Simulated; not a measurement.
**Decaying states in the gap of LiLuO2**

Aim: the decay constants that govern tunnelling through LiLuO2.

Main program and level: unnamed code; PBE DFT, plane waves, PAW files, in the first sound run; inputs show where later runs differ.

## Step 1: The starting structure

It takes space group R-3m (No. 166, trigonal). Conventional cell: a = 3.274 Å, b = 3.274 Å, c = 15.098 Å, α = 90.00°, β = 90.00°, γ = 120.00°. Nearest to Li lie 6 O at 2.32 Å. Nearest to Lu lie 6 O at 2.22 Å. O has 3 Lu at 2.22 Å and 3 Li at 2.32 Å nearest. Farther neighbours and most contacts between anions are not listed.

Structure file:

```cif
data_structure
_symmetry_space_group_name_H-M 'P 1'
_symmetry_Int_Tables_number 1
_cell_length_a 5.3758
_cell_length_b 5.3758
_cell_length_c 5.3758
_cell_angle_alpha 35.456
_cell_angle_beta 35.456
_cell_angle_gamma 35.456
_cell_volume 46.71
loop_
_atom_site_label
_atom_site_type_symbol
_atom_site_fract_x
_atom_site_fract_y
_atom_site_fract_z
_atom_site_occupancy
Li1 Li 0.00000 0.00000 0.00000 1
Lu2 Lu 0.50000 0.50000 0.50000 1
O3 O 0.24389 0.24389 0.24389 1
O4 O 0.75611 0.75611 0.75611 1
```

## Step 2: The bulk crystal and its band edges

The energy window and the wavevectors of the next steps follow from the band edges, so these are searched first, off the mesh as well.

Input file input.yaml:

```yaml
crystal:
  lattice:
    - [1.6369178323, 0.9450749511, 5.0325264744]
    - [-1.6369178323, 0.9450749511, 5.0325264744]
    - [0.0, -1.8901499022, 5.0325264744]
  atoms:
    - { symbol: Li, position: [0.0, 0.0, 0.0] }
    - { symbol: Lu, position: [0.5, 0.5, 0.5] }
    - { symbol: O, position: [0.243887, 0.243887, 0.243887] }
    - { symbol: O, position: [0.756113, 0.756113, 0.756113] }
kpoints:
  mp_grid: { grid: [8, 8, 8] }
  band_path: { path: [VBM, CBM], npoints: 30 }
scf:
  occupations: { method: fixed }
hamiltonian:
  xc: pbe
output:
  eigenvalues: true
```

Started as:

```
$ dft run input.yaml --threads 2 --pin off --max-ram 4096MiB --backend cpu --events-out ev --progress --plain --runs-dir out
```

Numbers of over 12 decimals in the logs are rounded to 6 here.

The program printed:

```text
basis.fft_grid_basis auto: the FFT boxes are laid along the combinations [[1, 0, -1], [0, 1, -1], [0, 0, 1]] of the cell's own vectors, 3.274, 3.274 and 5.376 Å long. The dense box has 24×24×36 points. Along the cell's own vectors, as sized, it would have 36×36×36, 2.25 times as many. Of the 12 symmetry operations that the crystal satisfies within crystal.symmetry.tolerance (time reversal apart; of a slab, those that [...]
Engine: dft, aarch64-unknown-linux-gnu
Pseudopotentials: kind: paw
Pseudopotential: Li, paw, valence charge 3, recommended cutoff 420 eV (normal), Li.paw
Pseudopotential: Lu, paw, valence charge 25, recommended cutoff 420 eV (normal), Lu.paw
Pseudopotential: O, paw, valence charge 6, recommended cutoff 420 eV (normal), O.paw
Functional definition: PBE
  parameter kappa = 0.804
  parameter beta = 0.066725
  exchange = pbe_x(kappa = kappa, mu = beta*pi^2/3)
  correlation = pbe_c(beta = beta)
Crystal: 4 atoms, lattice volume = 46.712 Å³
Basis set: ecut = 420 eV, 923 PW (Γ), FFT grids on a1−a3, a2−a3, a3
Bands: 24, of which v1, the nominal top of the filled ones, is band 20 counted from 1 (19 counted from 0)
Symmetry: 12 space group operations
Space group: R-3m (ITA 166), of the structure as read, at distance tolerance 3.6e-5 Å
k-points: 65 of 512
Non-local potential: Li, projectors of the file, l = 0: 3, l = 1: 2, l = 2: 1
Non-local potential: Lu, projectors of the file, l = 0: 3, l = 1: 2, l = 2: 2, l = 3: 3
Non-local potential: O, projectors of the file, l = 0: 2, l = 1: 2, l = 2: 1
PAW form: soft (Blöchl's): semilocal exchange-correlation on the pseudo side does not see the compensation charge
PAW one-centre angular grid: Li, 110 points (default); XC on 64 Gauss nodes
PAW one-centre angular grid: Lu, 590 points (default); XC on 64 Gauss nodes
PAW one-centre angular grid: O, 110 points (default); XC on 64 Gauss nodes
Initial density: superposition of atomic densities (neutral atoms: chi_scale 0, normalization atom), corrected by the library's trained network
Initial wavefunctions: pseudopotential atomic-orbital guess
Functional: x = pbe(κ = 0.804, μ = 0.219515), c = pbe(β = 0.066725)
SCF iter   1: F=—  HF=-16078.416717 eV  |F-HF|=—  |Δ(HF+E_count)|=         —  Δρ=1.27e-3  dr2=4.00e-4  ethr=1.77e-3  ⟨swp⟩=5.2  Hψ=6930  notcnv=0  defer=91
preconditioner: auto → none  [insulator: Δε(μ)=4.321 eV  Ē_g=14.130 eV  n_scr=16 (ndim 8)  ℏωp=32.6 eV  f_vac=0.033  ε∞_Penn≈6.3]
SCF iter   2: F=—  HF=-16078.413640 eV  |F-HF|=—  |Δ(HF+E_count)|=   3.08e-3  Δρ=6.96e-4  dr2=7.78e-5  ethr=9.99e-7  ⟨swp⟩=3.9  Hψ=5625  notcnv=0  defer=125
SCF iter   3: F=—  HF=-16078.413702 eV  |F-HF|=—  |Δ(HF+E_count)|=   6.28e-5  Δρ=3.33e-4  dr2=2.15e-5  ethr=1.95e-7  ⟨swp⟩=2.2  Hψ=2752  notcnv=0  defer=124
SCF iter   4: F=—  HF=-16078.413722 eV  |F-HF|=—  |Δ(HF+E_count)|=   1.98e-5  Δρ=1.54e-4  dr2=7.35e-6  ethr=5.36e-8  ⟨swp⟩=2.4  Hψ=3185  notcnv=0  defer=125
SCF iter   5: F=—  HF=-16078.413721 eV  |F-HF|=—  |Δ(HF+E_count)|=   1.63e-6  Δρ=2.91e-5  dr2=2.25e-7  ethr=1.84e-8  ⟨swp⟩=2.6  Hψ=3263  notcnv=0  defer=125
SCF iter   6: F=-16078.413721 eV  HF=-16078.413721 eV  |F-HF|=3.89e-8  |Δ(HF+E_count)|=   1.20e-8  Δρ=8.24e-6  dr2=6.39e-8  ethr=2.50e-10  ⟨swp⟩=8.7  Hψ=8526  notcnv=0
SCF 1 converged in 6 iterations: F = -16078.413721 eV  dr2 = 6.39e-8
  greatest PAW one-centre occupation: 1.000 electrons in one spin orbital (limit 2), on the Li atom at site 0 (counted from 0), in its partial waves of l = 0
NSCF: frozen V_eff on 32 k-points
NSCF: frozen V_eff on 32 k-points
[...]
SCF converged after 6 iterations
Free energy (F): -16078.413721 eV
Harris-Foulkes:  -16078.413721 eV  (|F-HF|=3.89e-8)
Internal energy: -16078.413721 eV  (E = F + TS)
E sigma→0 (E₀):  -16078.413721 eV
Fermi energy:    9.737185 eV
--- Per-component energies (eV) ---
  E_band       = -61.668623
  E_kinetic    = 796.400451
  E_local      = -8309.929129  (includes V_loc(G=0)·N_el)
  E_nonlocal   = 639.407114
  E_hartree    = 3505.274517
  E_xc         = -380.330106
  E_vxc        = -465.518744  (∫ρ·V_xc dr)
  E_paw        = -7711.794381  (= ΣΔE_a)
  E_vpaw       = 267.437888  (= ΣTr[D̂ρ^β])
  E_aug_tail   = 0.004920  (compensation charges beyond the density's cutoff)
  E_ewald      = -4617.447107
  E_smearing   = -0.000000  (= −TS)
  E_closure    = -0.000000  (closes the sum)
  Σ components = -16078.413721   (vs F -16078.413721, Δ=0.00e0)
--- Band table (eV; the first three rows and the last of 65) ---
  k-point 0: bands = [... 16 lower, 8.0504, 9.6799, 9.6799, 9.7372, 14.1632, 16.2243, 16.2243, 17.0441]
  k-point 1: bands = [... 16 lower, 8.0890, 9.1909, 9.5287, 9.7144, 14.7967, 15.7072, 16.5687, 17.0116]
  k-point 2: bands = [... 16 lower, 8.1406, 8.4422, 9.2843, 9.4616, 15.0202, 16.1670, 17.0940, 17.4399]
  k-point 64: bands = [... 16 lower, 8.0504, 8.8729, 9.6174, 9.6174, 14.9624, 16.2670, 16.2670, 16.8879]
```

Run time: 13 s. Hardware: 2 threads of Arm Neoverse N1, shared host; peak memory 0.34 GiB.

In the SCF lines HF is the Harris–Foulkes energy and dr2 the Hartree energy of the density residual, in eV; the loop may stop once dr2 is under the threshold and the program's other checks hold. Hψ counts applications of the Hamiltonian.

Numbers from this step:

```yaml
free_energy: -16078.4137 eV
fermi_energy: 9.737 eV
gap_on_the_k_mesh: 4.324 eV
gap_on_path: 4.313 eV, by band count; negative where bands overlap
direct_gap_on_path: 4.833 eV
edge_places_on_path: 0, 1.014 1/A along the path
```

Electronic bands along the path, in eV, zero at the Fermi level (highest filled level under fixed occupations); v1 is the highest filled band, c1 the lowest empty one:

| point | v4 | v3 | v2 | v1 | c1 | c2 | c3 | c4 |
| --- | --- | --- | --- | --- | --- | --- | --- | --- |
| VBM | -1.66 | -0.38 | -0.17 | 0.01 | 4.84 | 6.10 | 6.69 | 7.33 |
| halfway | -1.59 | -1.37 | -0.54 | -0.33 | 4.97 | 7.06 | 7.32 | 8.12 |
| CBM | -1.73 | -1.48 | -0.70 | -0.52 | 4.32 | 7.71 | 7.79 | 9.35 |

The searched edges give 4.31 eV, against 4.32 eV on the mesh.

## Step 3: Complex bands

This step: PBE DFT, plane waves, PAW files; complex bands by layer matching along the plane's normal.

The same crystal is laid in a cell whose first two vectors span the (001) plane (indices of the standard conventional cell, whose axes can be ordered otherwise than in the bulk input). At fixed energy and wavevector in the plane the solver finds all kz, real and complex. A few wavevectors are listed, (0, 0), (-0.5, -0.5) and (-0.1146, -0.0573) in units of the plane's reciprocal vectors; the slowest state needn't be among them.

Input file input.yaml:

```yaml
crystal:
  lattice:
    - [3.2738356646, 0.0, 0.0]
    - [1.6369178323, 2.8352248533, 0.0]
    - [0.0, 1.8901499022, 5.0325264744]
  atoms:
    - { symbol: Li, position: [0.0, 0.0, 0.0] }
    - { symbol: Lu, position: [0.5, 0.0, 0.5] }
    - { symbol: O, position: [0.243887, 0.512226, 0.731661] }
    - { symbol: O, position: [0.756113, 0.487774, 0.268339] }
kpoints:
  mp_grid: { grid: [8, 8, 8] }
scf:
  occupations: { method: fixed }
hamiltonian:
  xc: pbe
output:
  eigenvalues: true
  transmission:
    leads: [[0, 0]]
    kpoints: [[0.0, 0.0], [-0.5, -0.5], [-0.1146, -0.0573]]
    e_range: [-1.0, 5.31]
    de: 0.11
```

The program printed:

```text
[...]
Crystal: 4 atoms, lattice volume = 46.712 Å³
Basis set: ecut = 420 eV, 923 PW (Γ)
Bands: 24, of which v1, the nominal top of the filled ones, is band 20 counted from 1 (19 counted from 0)
Symmetry: 12 space group operations
[...]
k-points: 65 of 512
[...]
SCF iter   1: F=—  HF=-16078.416847 eV  |F-HF|=—  |Δ(HF+E_count)|=         —  Δρ=1.26e-3  dr2=3.96e-4  ethr=1.77e-3  ⟨swp⟩=5.1  Hψ=6894  notcnv=0  defer=95
[...]
SCF iter   6: F=-16078.413722 eV  HF=-16078.413722 eV  |F-HF|=5.23e-8  |Δ(HF+E_count)|=   1.19e-8  Δρ=9.15e-6  dr2=7.81e-8  ethr=2.50e-10  ⟨swp⟩=8.6  Hψ=8626  notcnv=0
SCF 1 converged in 6 iterations: F = -16078.413722 eV  dr2 = 7.81e-8
[...]
transmission: 8 of 24 steps passed
transmission: 16 of 24 steps passed
transmission: 24 of 24 steps passed
SCF converged after 6 iterations
Free energy (F): -16078.413722 eV
[...]
Internal energy: -16078.413722 eV  (E = F + TS)
E sigma→0 (E₀):  -16078.413722 eV
Fermi energy:    9.737174 eV
[...]
--- Band table (eV; the first three rows and the last of 65) ---
  k-point 0: bands = [... 16 lower, 8.0503, 9.6799, 9.6799, 9.7372, 14.1632, 16.2242, 16.2242, 17.0441]
  k-point 1: bands = [... 16 lower, 8.0503, 9.6025, 9.6707, 9.6707, 14.3039, 16.2319, 16.2319, 16.8540]
  k-point 2: bands = [... 16 lower, 8.0503, 9.2903, 9.6489, 9.6489, 14.6184, 16.2486, 16.2486, 16.6521]
  k-point 64: bands = [... 16 lower, 8.0949, 8.4614, 8.5469, 8.7259, 15.8802, 16.3671, 17.0873, 19.5700]
--- Transmission ---
  basis      : 85 plane waves across, 8 finite elements along
  points     : 3, as listed
  energies   : 58 from -1.000000 to 5.270000 eV about the Fermi level, 0.110000 eV apart; the leads are filled to 2.161898 eV, and channels, transmission and decay are at 2.190000 eV
  crystal 0  : Li1O2Lu1, at the sites [0, 0], period 5.0325 Å: whole cells are its period
    offset         : up to 0.0000 Å between an atom of the period and one for which it stands
    channels       : 0.000000e0 a spin
    conductance    : none, the energies end too early or step too widely for 300 K: set another output.transmission.e_range or a lower de, or, where they end at an eighth of basis.ecutwfc, a higher one
    slowest decay  : 0.3903 /Å at (0.0000, 0.0000)
```

It took 33 s on 2 threads; peak memory 0.34 GiB; 23 s of CPU time.

Numbers from this step:

* level to which the leads are filled: 2.162 eV from the Fermi level
* decay constant at the filling level, zone centre: 0.3903 Å⁻¹
* decay constant at the filling level, slowest listed point: 0.3903 Å⁻¹

K parallel (0, 0); values up to 1.5 1/Å, a degenerate pair printed once or twice; energies at which all values exceed this have no row. Table of Im kz of the slowest decaying states by energy, zero at the highest filled level on the SCF mesh:

| energy (eV) | decay 1 (Å⁻¹) | decay 2 (Å⁻¹) | decay 3 (Å⁻¹) | decay 4 (Å⁻¹) |
| --- | --- | --- | --- | --- |
| -1.00 | 0.160 | 0.779 | 0.972 | 1.09 |
| -0.78 | 0.737 | 0.966 | 1.10 | - |
| -0.45 | 0.619 | 0.954 | 1.11 | - |
| -0.23 | 0.434 | 0.943 | 1.10 | - |
| -0.01 | 0.315 | 0.932 | 1.10 | - |
| 0.21 | 0.181 | 0.584 | 0.920 | 1.10 |
| 0.54 | 0.270 | 0.726 | 0.900 | 1.09 |
| 0.76 | 0.307 | 0.778 | 0.887 | 1.08 |
| 0.98 | 0.334 | 0.816 | 0.873 | 1.08 |
| 1.31 | 0.363 | 0.851 | 0.854 | 1.07 |
| 1.53 | 0.375 | 0.836 | 0.872 | 1.06 |
| 1.75 | 0.384 | 0.821 | 0.885 | 1.05 |
| 1.97 | 0.389 | 0.805 | 0.894 | 1.04 |
| 2.30 | 0.390 | 0.779 | 0.901 | 1.03 |
| 2.52 | 0.386 | 0.762 | 0.903 | 1.02 |
| 2.74 | 0.379 | 0.744 | 0.903 | 1.01 |
| 2.96 | 0.368 | 0.724 | 0.901 | 0.994 |
| 3.29 | 0.344 | 0.694 | 0.894 | 0.975 |
| 3.51 | 0.321 | 0.672 | 0.887 | 0.962 |
| 3.73 | 0.291 | 0.648 | 0.878 | 0.947 |
| 4.06 | 0.224 | 0.609 | 0.862 | 0.924 |
| 4.28 | 0.148 | 0.580 | 0.848 | 0.908 |
| 4.50 | 0.548 | 0.833 | 0.89 | 1.09 |
| 4.72 | 0.511 | 0.815 | 0.871 | 1.07 |
| 5.05 | 0.439 | 0.783 | 0.840 | 1.04 |
| 5.27 | 0.123 | 0.361 | 0.758 | 0.816 |

K parallel (-0.5, -0.5); values up to 1.5 1/Å, a degenerate pair printed once or twice; energies at which all values exceed this have no row. Im kz of the slowest decaying states against energy, zero at the highest filled level on the SCF mesh:

| energy (eV) | decay 1 (Å⁻¹) | decay 2 (Å⁻¹) | decay 3 (Å⁻¹) | decay 4 (Å⁻¹) |
| --- | --- | --- | --- | --- |
| -1.00 | 0.344 | 0.442 | 1.23 | - |
| -0.67 | 0.700 | 1.02 | 1.25 | - |
| -0.34 | 0.283 | 0.299 | 0.902 | 0.972 |
| -0.01 | 0.397 | 0.501 | 0.867 | 1.09 |
| 0.21 | 0.437 | 0.579 | 0.864 | 1.14 |
| 0.54 | 0.474 | 0.664 | 0.873 | 1.15 |
| 0.87 | 0.495 | 0.727 | 0.893 | 1.11 |
| 1.20 | 0.506 | 0.777 | 0.929 | 1.06 |
| 1.53 | 0.509 | 0.819 | 0.982 | 1.25 |
| 1.86 | 0.505 | 0.853 | 0.971 | 1.25 |
| 2.08 | 0.499 | 0.873 | 0.964 | 1.25 |
| 2.41 | 0.485 | 0.898 | 0.952 | 1.24 |
| 2.74 | 0.465 | 0.920 | 0.939 | 1.23 |
| 3.07 | 0.437 | 0.925 | 0.939 | 1.21 |
| 3.40 | 0.399 | 0.910 | 0.954 | 1.18 |
| 3.73 | 0.344 | 0.893 | 0.966 | 1.15 |
| 4.06 | 0.250 | 0.874 | 0.975 | 1.11 |
| 4.28 | 0.110 | 0.860 | 0.979 | 1.08 |
| 4.61 | 0.837 | 0.984 | 1.03 | 1.43 |
| 4.94 | 0.227 | 0.810 | 0.979 | 0.985 |
| 5.27 | 0.406 | 0.776 | 0.916 | 0.983 |

K parallel (-0.1146, -0.0573); values up to 1.5 1/Å, a degenerate pair printed once or twice; energies at which all values exceed this have no row. The Im kz of the slowest decaying states by energy, zero at the highest filled level on the SCF mesh:

| energy (eV) | decay 1 (Å⁻¹) | decay 2 (Å⁻¹) | decay 3 (Å⁻¹) | decay 4 (Å⁻¹) |
| --- | --- | --- | --- | --- |
| -1.00 | 0.272 | 0.560 | 1.03 | 1.24 |
| -0.67 | 0.400 | 0.498 | 1.03 | 1.24 |
| -0.34 | 0.149 | 0.331 | 1.01 | 1.24 |
| -0.01 | 0.416 | 0.999 | 1.23 | - |
| 0.21 | 0.224 | 0.536 | 0.989 | 1.22 |
| 0.54 | 0.331 | 0.636 | 0.971 | 1.21 |
| 0.87 | 0.390 | 0.701 | 0.952 | 1.19 |
| 1.20 | 0.427 | 0.747 | 0.930 | 1.16 |
| 1.53 | 0.450 | 0.781 | 0.906 | 1.14 |
| 1.86 | 0.463 | 0.807 | 0.879 | 1.12 |
| 2.08 | 0.467 | 0.821 | 0.861 | 1.10 |
| 2.41 | 0.467 | 0.831 | 0.835 | 1.08 |
| 2.74 | 0.460 | 0.799 | 0.843 | 1.05 |
| 3.07 | 0.445 | 0.766 | 0.844 | 1.03 |
| 3.40 | 0.422 | 0.731 | 0.839 | 1.01 |
| 3.73 | 0.389 | 0.694 | 0.828 | 0.982 |
| 4.06 | 0.343 | 0.655 | 0.811 | 0.958 |
| 4.28 | 0.301 | 0.627 | 0.797 | 0.941 |
| 4.61 | 0.205 | 0.582 | 0.771 | 0.913 |
| 4.94 | 0.530 | 0.700 | 0.774 | 0.884 |
| 5.27 | 0.468 | 0.623 | 0.761 | 0.850 |

At the listed wavevectors the last open channel is at -0.01 eV and the next at +4.39 eV on the grid. At +2.19 eV, the grid energy nearest the filling level (the middle of the gap on the SCF mesh), the slowest state at the listed wavevectors decays with κ = 0.390 Å⁻¹, its amplitude falling by e over 2.6 Å. Through 1 nm of this crystal that state's transmission falls by exp(−2 × 0.390 Å⁻¹ × 10 Å) = 4.1e-4.

## Step 4: Decay over the two-dimensional zone

The listed points could miss the slowest state, so one energy near mid-gap is solved on a mesh of 20×20.

Changes to input.yaml since step 3:

```diff
@@ -18,6 +18,2 @@
   eigenvalues: true
-  transmission:
-    leads: [[0, 0]]
-    kpoints: [[0.0, 0.0], [-0.5, -0.5], [-0.1146, -0.0573]]
-    e_range: [-1.0, 5.31]
-    de: 0.11
+  transmission: { leads: [[0, 0]], kmesh: [20, 20], e_range: [2.16, 2.17], de: 0.05 }
```

The program printed:

```text
[...]
Crystal: 4 atoms, lattice volume = 46.712 Å³
Basis set: ecut = 420 eV, 923 PW (Γ)
Bands: 24, of which v1, the nominal top of the filled ones, is band 20 counted from 1 (19 counted from 0)
Symmetry: 12 space group operations
[...]
k-points: 65 of 512
[...]
SCF iter   1: F=—  HF=-16078.416847 eV  |F-HF|=—  |Δ(HF+E_count)|=         —  Δρ=1.26e-3  dr2=3.96e-4  ethr=1.77e-3  ⟨swp⟩=5.1  Hψ=6894  notcnv=0  defer=95
[...]
SCF iter   6: F=-16078.413722 eV  HF=-16078.413722 eV  |F-HF|=5.23e-8  |Δ(HF+E_count)|=   1.19e-8  Δρ=9.15e-6  dr2=7.81e-8  ethr=2.50e-10  ⟨swp⟩=8.6  Hψ=8626  notcnv=0
SCF 1 converged in 6 iterations: F = -16078.413722 eV  dr2 = 7.81e-8
[...]
transmission: 48 of 352 steps passed
transmission: 72 of 352 steps passed
[...]
transmission: 352 of 352 steps passed
SCF converged after 6 iterations
Free energy (F): -16078.413722 eV
[...]
Internal energy: -16078.413722 eV  (E = F + TS)
E sigma→0 (E₀):  -16078.413722 eV
Fermi energy:    9.737174 eV
[...]
--- Band table (eV; the first three rows and the last of 65) ---
  k-point 0: bands = [... 16 lower, 8.0503, 9.6799, 9.6799, 9.7372, 14.1632, 16.2242, 16.2242, 17.0441]
  k-point 1: bands = [... 16 lower, 8.0503, 9.6025, 9.6707, 9.6707, 14.3039, 16.2319, 16.2319, 16.8540]
  k-point 2: bands = [... 16 lower, 8.0503, 9.2903, 9.6489, 9.6489, 14.6184, 16.2486, 16.2486, 16.6521]
  k-point 64: bands = [... 16 lower, 8.0949, 8.4614, 8.5469, 8.7259, 15.8802, 16.3671, 17.0873, 19.5700]
--- Transmission ---
  basis      : 85 plane waves across, 8 finite elements along
  points     : 44, standing for a mesh of 20 x 20
  energies   : 1 from 2.160000 to 2.160000 eV about the Fermi level; the leads are filled to 2.161898 eV, and channels, transmission and decay are at 2.160000 eV
  crystal 0  : Li1O2Lu1, at the sites [0, 0], period 5.0325 Å: whole cells are its period
[...]
channels       : 0.000000e0 a spin
    conductance    : none, crystal 0 has no channel at the energies, or these end too early or step too widely for 300 K: set another output.transmission.e_range or a lower de, or, where they end at an eighth of basis.ecutwfc, a higher one
    slowest decay  : 0.3903 /Å at (0.0000, 0.0000)
```

Run time: 28 s. Hardware: 2 threads; peak memory 0.34 GiB.

This step gave:

- least decay constant on the mesh: 0.3903 Å⁻¹

[end of part 1 of 2]

[Logs are printed without paths, hosts, clocks, repeated set-up lines and the standing remarks that a program may print on its own settings, such as how far it seeks lower states.]

[Hosts, paths, dates, database ids (printed as entryN), source tags and the programs' standing remarks are cut or masked in the printed files.]
